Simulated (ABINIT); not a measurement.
# KF (Pm-3m): G0W0 in ABINIT against the exchange cutoff

How does the gap of KF (Pm-3m) converge in the exchange cutoff?

Main program and level: ABINIT 10.8.3; LDA and many-body steps on it, plane waves.

## Step 1: Starting point

It takes space group Pm-3m (No. 221, cubic). Conventional cell: a = 3.259 Å, b = 3.259 Å, c = 3.259 Å, α = 90.00°, β = 90.00°, γ = 90.00°. Nearest to K lie 8 F at 2.82 Å. Nearest to F lie 8 K at 2.82 Å. Farther neighbours and most contacts between anions are not listed.

The cell and positions are those that the Materials Project relaxed with its own functionals (PBE, PBE+U or r2SCAN), kept fixed. This is not the form that KF usually takes at ambient conditions.

## Step 2: Screening, 4×4×4 mesh, 27 bands, screening to 106.1 eV

This step: ABINIT 10.8.3; RPA screening on LDA, plane waves, norm-conserving pseudopotentials.

The RPA dielectric matrix is built and inverted for each q.

run.abi reads:

```
acell 3*1.0 Angstrom
rprim 
  3.258955000000 0.000000000000 0.000000000000
  0.000000000000 3.258955000000 0.000000000000
  0.000000000000 0.000000000000 3.258955000000
ntypat 2
znucl 19 9
natom 2
typat 1 2
xred 
  0.000000000000 0.000000000000 0.000000000000
  0.500000000000 0.500000000000 0.500000000000
pp_dirpath "pseudos"
pseudos "K.upf, F.upf"
ecut 36
ngkpt 4 4 4
nshiftk 1
shiftk 0 0 0
kptopt 1
chksymbreak 0
istwfk *1
occopt 1
irdwfk 1
optdriver 3
nband 27
ecuteps 3.9
inclvkb 2
awtr 1
symchi 1
indata_prefix "in"
outdata_prefix "out"
tmpdata_prefix "tmp"
```

The run is started by

```console
$ OMP_NUM_THREADS=1 mpirun -n 4 abinit run.abi > log
```

What it wrote:

```text
.Version 10.8.3 of ABINIT. v10.8.2 released Aug 2026.

 Symmetries : space group Pm -3 m (#221); Bravais cP (primitive cubic)
[... echo of the input left out ...]
== DATASET  1 ==================================================================
-   mpi_nproc: 4, omp_nthreads: 1 (-1 if OMP is not activated)

--- !DatasetInfo
iteration_state: {dtset: 1, }
dimensions: {natom: 2, nkpt: 10, mband: 27, nsppol: 1, nspinor: 1, nspden: 1, mpw: 2469, }
cutoff_energies: {ecut:  36.0, pawecutdg:  -1.0, }
electrons: {nelect:   1.60000000E+01, charge:   0.00000000E+00, occopt:   1.00000000E+00, tsmear:   1.00000000E-02, }

 SCREENING: Calculation of the susceptibility and dielectric matrices

 Based on a program developped by R.W. Godby, V. Olevano, G. Onida, and L. Reining.
 Incorporated in ABINIT by V. Olevano, G.-M. Rignanese, and M. Torrent.
.Using double precision arithmetic ; gwpc =  8

[... cell and pseudopotentials left out ...]
--------------------------------------------------------------------------------

 ==== K-mesh for the wavefunctions ====
 Number of points in the irreducible wedge :    10
[... list of points left out ...]
 Together with 48 symmetry operations and time-reversal symmetry
 yields    64 points in the full Brillouin Zone.

 ==== Q-mesh for the screening function ====
 Number of points in the irreducible wedge :    10
[... list of points left out ...]
 Together with 48 symmetry operations and time-reversal symmetry
 yields    64 points in the full Brillouin Zone.

 setmesh: FFT mesh size selected  =    24x   24x   24
          total number of points  =        13824

 vcoul_init : cutoff-mode = AUXILIARY_FUNCTION
 q-points for optical limit:   1
     1)      0.000010    0.000020    0.000030

- screening: taking advantage of time-reversal symmetry
- Maximum band index for partially occupied states nbvw = 8
- Remaining bands to be divided among processors   nbcw = 19
- Number of bands treated by each node ~4

 Number of electrons calculated from density =   16.0000; Expected =   16.0000
 average of density, n =  0.068500
 r_s =    1.5161
 omega_plasma =   25.2464 [eV]

 calculating chi0 at frequencies [eV] :
  1    0.000000E+00    0.000000E+00
  2    0.000000E+00    2.524642E+01

--------------------------------------------------------------------------------
  q-point number  1        q = ( 0.000000, 0.000000, 0.000000) [r.l.u.]
--------------------------------------------------------------------------------
[... chi0 elements left out ...]
 For q-point:  0.000010 0.000020 0.000030
  dielectric constant =   2.0838
  dielectric constant without local fields =   2.2758

  Average fulfillment of the sum rule on Im[epsilon] for q-point    1 :     31.08  [%]
[... wings left out ...]
  q-point number  2        q = ( 0.250000, 0.000000, 0.000000) [r.l.u.]
--------------------------------------------------------------------------------
[... chi0 elements left out ...]
  Average fulfillment of the sum rule on Im[epsilon] for q-point    2 :     51.37  [%]

 [... 8 further q-points ...]
```

Elapsed: 4 s, on 4 MPI ranks of Arm Neoverse V2, shared host; peak memory 0.43 GiB; 16 s of CPU time.

This step gave:

- ε∞ with local fields, on this mesh, along the program's q direction: 2.084
- the same without local fields: 2.276
- plasma frequency: 25.25 eV
- plane waves in the screening matrix: 81

Local fields lower ε∞ by 8 %. On a Γ-centred mesh this coarse the value itself is usually too large, while a short band sum pulls it down.

## Step 3: 3.6 Ha

This step: G0W0 on LDA, plane waves, norm-conserving pseudopotentials.

Edit run.abi of step 2 so:

```diff
@@ -23,8 +23,17 @@
 irdwfk 1
-optdriver 3
+optdriver 4
 nband 27
+gwcalctyp 0
+ecutsigx 3.6
+symsigma 1
+nkptgw 2
+kptgw 
+  0.5000000000 0.5000000000 0.0000000000
+  0.0000000000 0.0000000000 0.0000000000
+bdgw 
+  6 10
+  6 11
 ecuteps 3.9
-inclvkb 2
-awtr 1
-symchi 1
+irdscr 1
+ppmodel 1
 indata_prefix "in"
```

What it wrote:

```text
.Version 10.8.3 of ABINIT. v10.8.2 released Aug 2026.

 Symmetries : space group Pm -3 m (#221); Bravais cP (primitive cubic)
[... echo of the input left out ...]
== DATASET  1 ==================================================================
-   mpi_nproc: 4, omp_nthreads: 1 (-1 if OMP is not activated)

--- !DatasetInfo
iteration_state: {dtset: 1, }
dimensions: {natom: 2, nkpt: 10, mband: 27, nsppol: 1, nspinor: 1, nspden: 1, mpw: 2469, }
cutoff_energies: {ecut:  36.0, pawecutdg:  -1.0, }
electrons: {nelect:   1.60000000E+01, charge:   0.00000000E+00, occopt:   1.00000000E+00, tsmear:   1.00000000E-02, }

 SIGMA: Calculation of the GW corrections

 Based on a program developped by R.W. Godby, V. Olevano, G. Onida, and L. Reining.
 Incorporated in ABINIT by V. Olevano, G.-M. Rignanese, and M. Torrent.
.Using double precision arithmetic ; gwpc =  8

[... cell and pseudopotentials left out ...]
--------------------------------------------------------------------------------

 ==== K-mesh for the wavefunctions ====
 Number of points in the irreducible wedge :    10
[... list of points left out ...]
 Together with 48 symmetry operations and time-reversal symmetry
 yields    64 points in the full Brillouin Zone.

 ==== Q-mesh for screening function ====
 Number of points in the irreducible wedge :    10
[... list of points left out ...]
 Together with 48 symmetry operations and time-reversal symmetry
 yields    64 points in the full Brillouin Zone.

 vcoul_init : cutoff-mode = AUXILIARY_FUNCTION
 q-points for optical limit:   1
     1)      0.000010    0.000020    0.000030
 setmesh: FFT mesh size selected  =    24x   24x   24
          total number of points  =        13824

 Number of electrons calculated from density =   16.0000; Expected =   16.0000
 average of density, n =  0.068500
 r_s =    1.5161
 omega_plasma =   25.2464 [eV]

 === KS Band Gaps ===
  >>>> For spin  1
   Minimum direct gap =   5.9874 [eV], located at k-point      :   0.0000  0.0000  0.0000
   Fundamental gap    =   5.9367 [eV], Top of valence bands at :   0.5000  0.5000  0.0000
                                       Bottom of conduction at :   0.0000  0.0000  0.0000
 SIGMA fundamental parameters:
 PLASMON POLE MODEL  1
 number of plane-waves for SigmaX                   81
 number of plane-waves for SigmaC and W             81
 number of plane-waves for wavefunctions          2469
 number of bands                                    27
 number of independent spin polarizations            1
 number of spinorial components                      1
 number of k-points in IBZ                          10
 number of q-points in IBZ                          10
 number of symmetry operations                      48
 number of k-points in BZ                           64
 number of q-points in BZ                           64
 number of frequencies for dSigma/dE                 9
 frequency step for dSigma/dE [eV]                0.25
 number of omega for Sigma on real axis              0
 max omega for Sigma on real axis  [eV]           0.00
 zcut for avoiding poles [eV]                     0.10

 EPSILON^-1 parameters (SCR file):
 dimension of the eps^-1 matrix on file             81
 dimension of the eps^-1 matrix used                81
 number of plane-waves for wavefunctions          2469
 number of bands                                    27
 number of q-points in IBZ                          10
 number of frequencies                               2
 number of real frequencies                          1
 number of imag frequencies                          1

 matrix elements of self-energy operator (all in [eV])

 Perturbative Calculation

--- !SelfEnergy_ee
iteration_state: {dtset: 1, }
kpoint     : [   0.500,    0.500,    0.000, ]
spin       : 1
KS_gap     :    8.292
QP_gap     :   10.836
Delta_QP_KS:    2.544
data: !SigmaeeData |
     Band     E0 <VxcDFT>   SigX SigC(E0)      Z dSigC/dE  Sig(E)    E-E0       E
        6   0.146 -20.671 -24.817   5.035   0.807  -0.239 -19.953   0.717   0.863
        7   0.146 -20.671 -24.817   5.035   0.807  -0.239 -19.953   0.717   0.863
        8   0.768 -21.873 -25.689   5.269   0.805  -0.242 -20.703   1.169   1.937
        9   9.060 -11.169  -4.485  -2.514   0.890  -0.123  -7.456   3.713  12.773
       10   9.526 -10.662  -4.029  -2.682   0.890  -0.124  -7.146   3.516  13.042

--- !SelfEnergy_ee
iteration_state: {dtset: 1, }
kpoint     : [   0.000,    0.000,    0.000, ]
spin       : 1
KS_gap     :    5.987
QP_gap     :    7.780
Delta_QP_KS:    1.792
data: !SigmaeeData |
     Band     E0 <VxcDFT>   SigX SigC(E0)      Z dSigC/dE  Sig(E)    E-E0       E
        6   0.717 -21.747 -25.558   5.212   0.806  -0.240 -20.617   1.130   1.847
        7   0.717 -21.747 -25.558   5.212   0.806  -0.240 -20.617   1.130   1.847
        8   0.717 -21.747 -25.558   5.212   0.806  -0.240 -20.617   1.130   1.847
        9   6.705 -10.046  -4.069  -2.698   0.891  -0.122  -7.124   2.922   9.627
       10   8.882 -10.760  -4.164  -2.547   0.891  -0.122  -7.153   3.607  12.489
       11   8.882 -10.760  -4.164  -2.547   0.891  -0.122  -7.153   3.607  12.489

== END DATASET(S) ==============================================================
================================================================================

 -outvars: echo values of variables after computation  --------
           etotal      0.0000000000E+00
            nband          27
             nkpt          10
          spgroup         221
 [... the other variables as echoed above ...]

 Calculation completed.
```

It took 2.4 s on 4 MPI ranks; peak memory 0.1 GiB.

Numbers from this step:

```
G0W0 gap on the points computed              : 7.69 eV
starting gap on the mesh                     : 5.937 eV
k of the valence top                         : 0.5, 0.5, 0
k of the conduction bottom                   : 0, 0, 0
Z at the valence top                         : 0.805
Z at the conduction bottom                   : 0.891
least direct G0W0 gap on the computed points : 7.780 eV
```

## Step 4: 7.2 Ha

Edit run.abi of step 3 so:

```diff
@@ -26,3 +26,3 @@
 gwcalctyp 0
-ecutsigx 3.6
+ecutsigx 7.2
 symsigma 1
```

What it wrote:

```text
.Version 10.8.3 of ABINIT. v10.8.2 released Aug 2026.

 Symmetries : space group Pm -3 m (#221); Bravais cP (primitive cubic)
[... echo of the input left out ...]
== DATASET  1 ==================================================================
-   mpi_nproc: 4, omp_nthreads: 1 (-1 if OMP is not activated)

--- !DatasetInfo
iteration_state: {dtset: 1, }
dimensions: {natom: 2, nkpt: 10, mband: 27, nsppol: 1, nspinor: 1, nspden: 1, mpw: 2469, }
cutoff_energies: {ecut:  36.0, pawecutdg:  -1.0, }
electrons: {nelect:   1.60000000E+01, charge:   0.00000000E+00, occopt:   1.00000000E+00, tsmear:   1.00000000E-02, }

 SIGMA: Calculation of the GW corrections

 Based on a program developped by R.W. Godby, V. Olevano, G. Onida, and L. Reining.
 Incorporated in ABINIT by V. Olevano, G.-M. Rignanese, and M. Torrent.
.Using double precision arithmetic ; gwpc =  8

[... cell and pseudopotentials left out ...]
--------------------------------------------------------------------------------

 ==== K-mesh for the wavefunctions ====
 Number of points in the irreducible wedge :    10
[... list of points left out ...]
 Together with 48 symmetry operations and time-reversal symmetry
 yields    64 points in the full Brillouin Zone.

 ==== Q-mesh for screening function ====
 Number of points in the irreducible wedge :    10
[... list of points left out ...]
 Together with 48 symmetry operations and time-reversal symmetry
 yields    64 points in the full Brillouin Zone.

 vcoul_init : cutoff-mode = AUXILIARY_FUNCTION
 q-points for optical limit:   1
     1)      0.000010    0.000020    0.000030
 setmesh: FFT mesh size selected  =    24x   24x   24
          total number of points  =        13824

 Number of electrons calculated from density =   16.0000; Expected =   16.0000
[...]
number of omega for Sigma on real axis              0
 max omega for Sigma on real axis  [eV]           0.00
 zcut for avoiding poles [eV]                     0.10

 EPSILON^-1 parameters (SCR file):
 dimension of the eps^-1 matrix on file             81
 dimension of the eps^-1 matrix used                81
 number of plane-waves for wavefunctions          2469
 number of bands                                    27
 number of q-points in IBZ                          10
 number of frequencies                               2
 number of real frequencies                          1
 number of imag frequencies                          1

 matrix elements of self-energy operator (all in [eV])

 Perturbative Calculation

--- !SelfEnergy_ee
iteration_state: {dtset: 1, }
kpoint     : [   0.500,    0.500,    0.000, ]
spin       : 1
KS_gap     :    8.292
QP_gap     :   12.083
Delta_QP_KS:    3.791
data: !SigmaeeData |
     Band     E0 <VxcDFT>   SigX SigC(E0)      Z dSigC/dE  Sig(E)    E-E0       E
        6   0.146 -20.671 -26.803   5.035   0.807  -0.239 -21.557  -0.886  -0.741
        7   0.146 -20.671 -26.803   5.035   0.807  -0.239 -21.557  -0.886  -0.741
        8   0.768 -21.873 -27.876   5.269   0.805  -0.242 -22.464  -0.592   0.176
[...]
--- !SelfEnergy_ee
iteration_state: {dtset: 1, }
kpoint     : [   0.000,    0.000,    0.000, ]
spin       : 1
KS_gap     :    5.987
QP_gap     :    8.938
Delta_QP_KS:    2.950
data: !SigmaeeData |
     Band     E0 <VxcDFT>   SigX SigC(E0)      Z dSigC/dE  Sig(E)    E-E0       E
[...]
10   8.882 -10.760  -4.573  -2.547   0.891  -0.122  -7.517   3.243  12.125
       11   8.882 -10.760  -4.573  -2.547   0.891  -0.122  -7.517   3.243  12.125

== END DATASET(S) ==============================================================
================================================================================

 -outvars: echo values of variables after computation  --------
           etotal      0.0000000000E+00
            nband          27
             nkpt          10
          spgroup         221
 [... the other variables as echoed above ...]

 Calculation completed.
```

Run time: 2.3 s. Hardware: 4 MPI ranks; peak memory 0.1 GiB; 9 s of CPU time.

This step gave:

```
G0W0 gap on the points computed              : 8.86 eV
starting gap on the mesh                     : 5.937 eV
k of the valence top                         : 0.5, 0.5, 0
k of the conduction bottom                   : 0, 0, 0
Z at the valence top                         : 0.805
Z at the conduction bottom                   : 0.891
least direct G0W0 gap on the computed points : 8.937 eV
```

(Part 1 of 2 ends here.)

[Paths, hosts, dates, memory and timing lines, banners, echoed tables and standing remarks are left out of the program output.]

[Logs are printed without paths, hosts, clocks, repeated set-up lines and the standing remarks that a program may print on its own settings, such as how far it seeks lower states.]

[Runs of the session that timed out or met a known fault of the program may be left out.]

[Hosts, paths, dates, database ids (printed as entryN), source tags and the programs' standing remarks are cut or masked in the printed files.]

[G0W0 gaps are taken among the corrected bands and points alone; a level outside them can change the order at an edge.]

[Where the unnamed code stands beside ABINIT at settings called matched, ABINIT's density can come from a denser mesh and the files from another edition; pairs whose starting gaps differed by over 0.03 eV were left out, so agreement reads better than it is.]
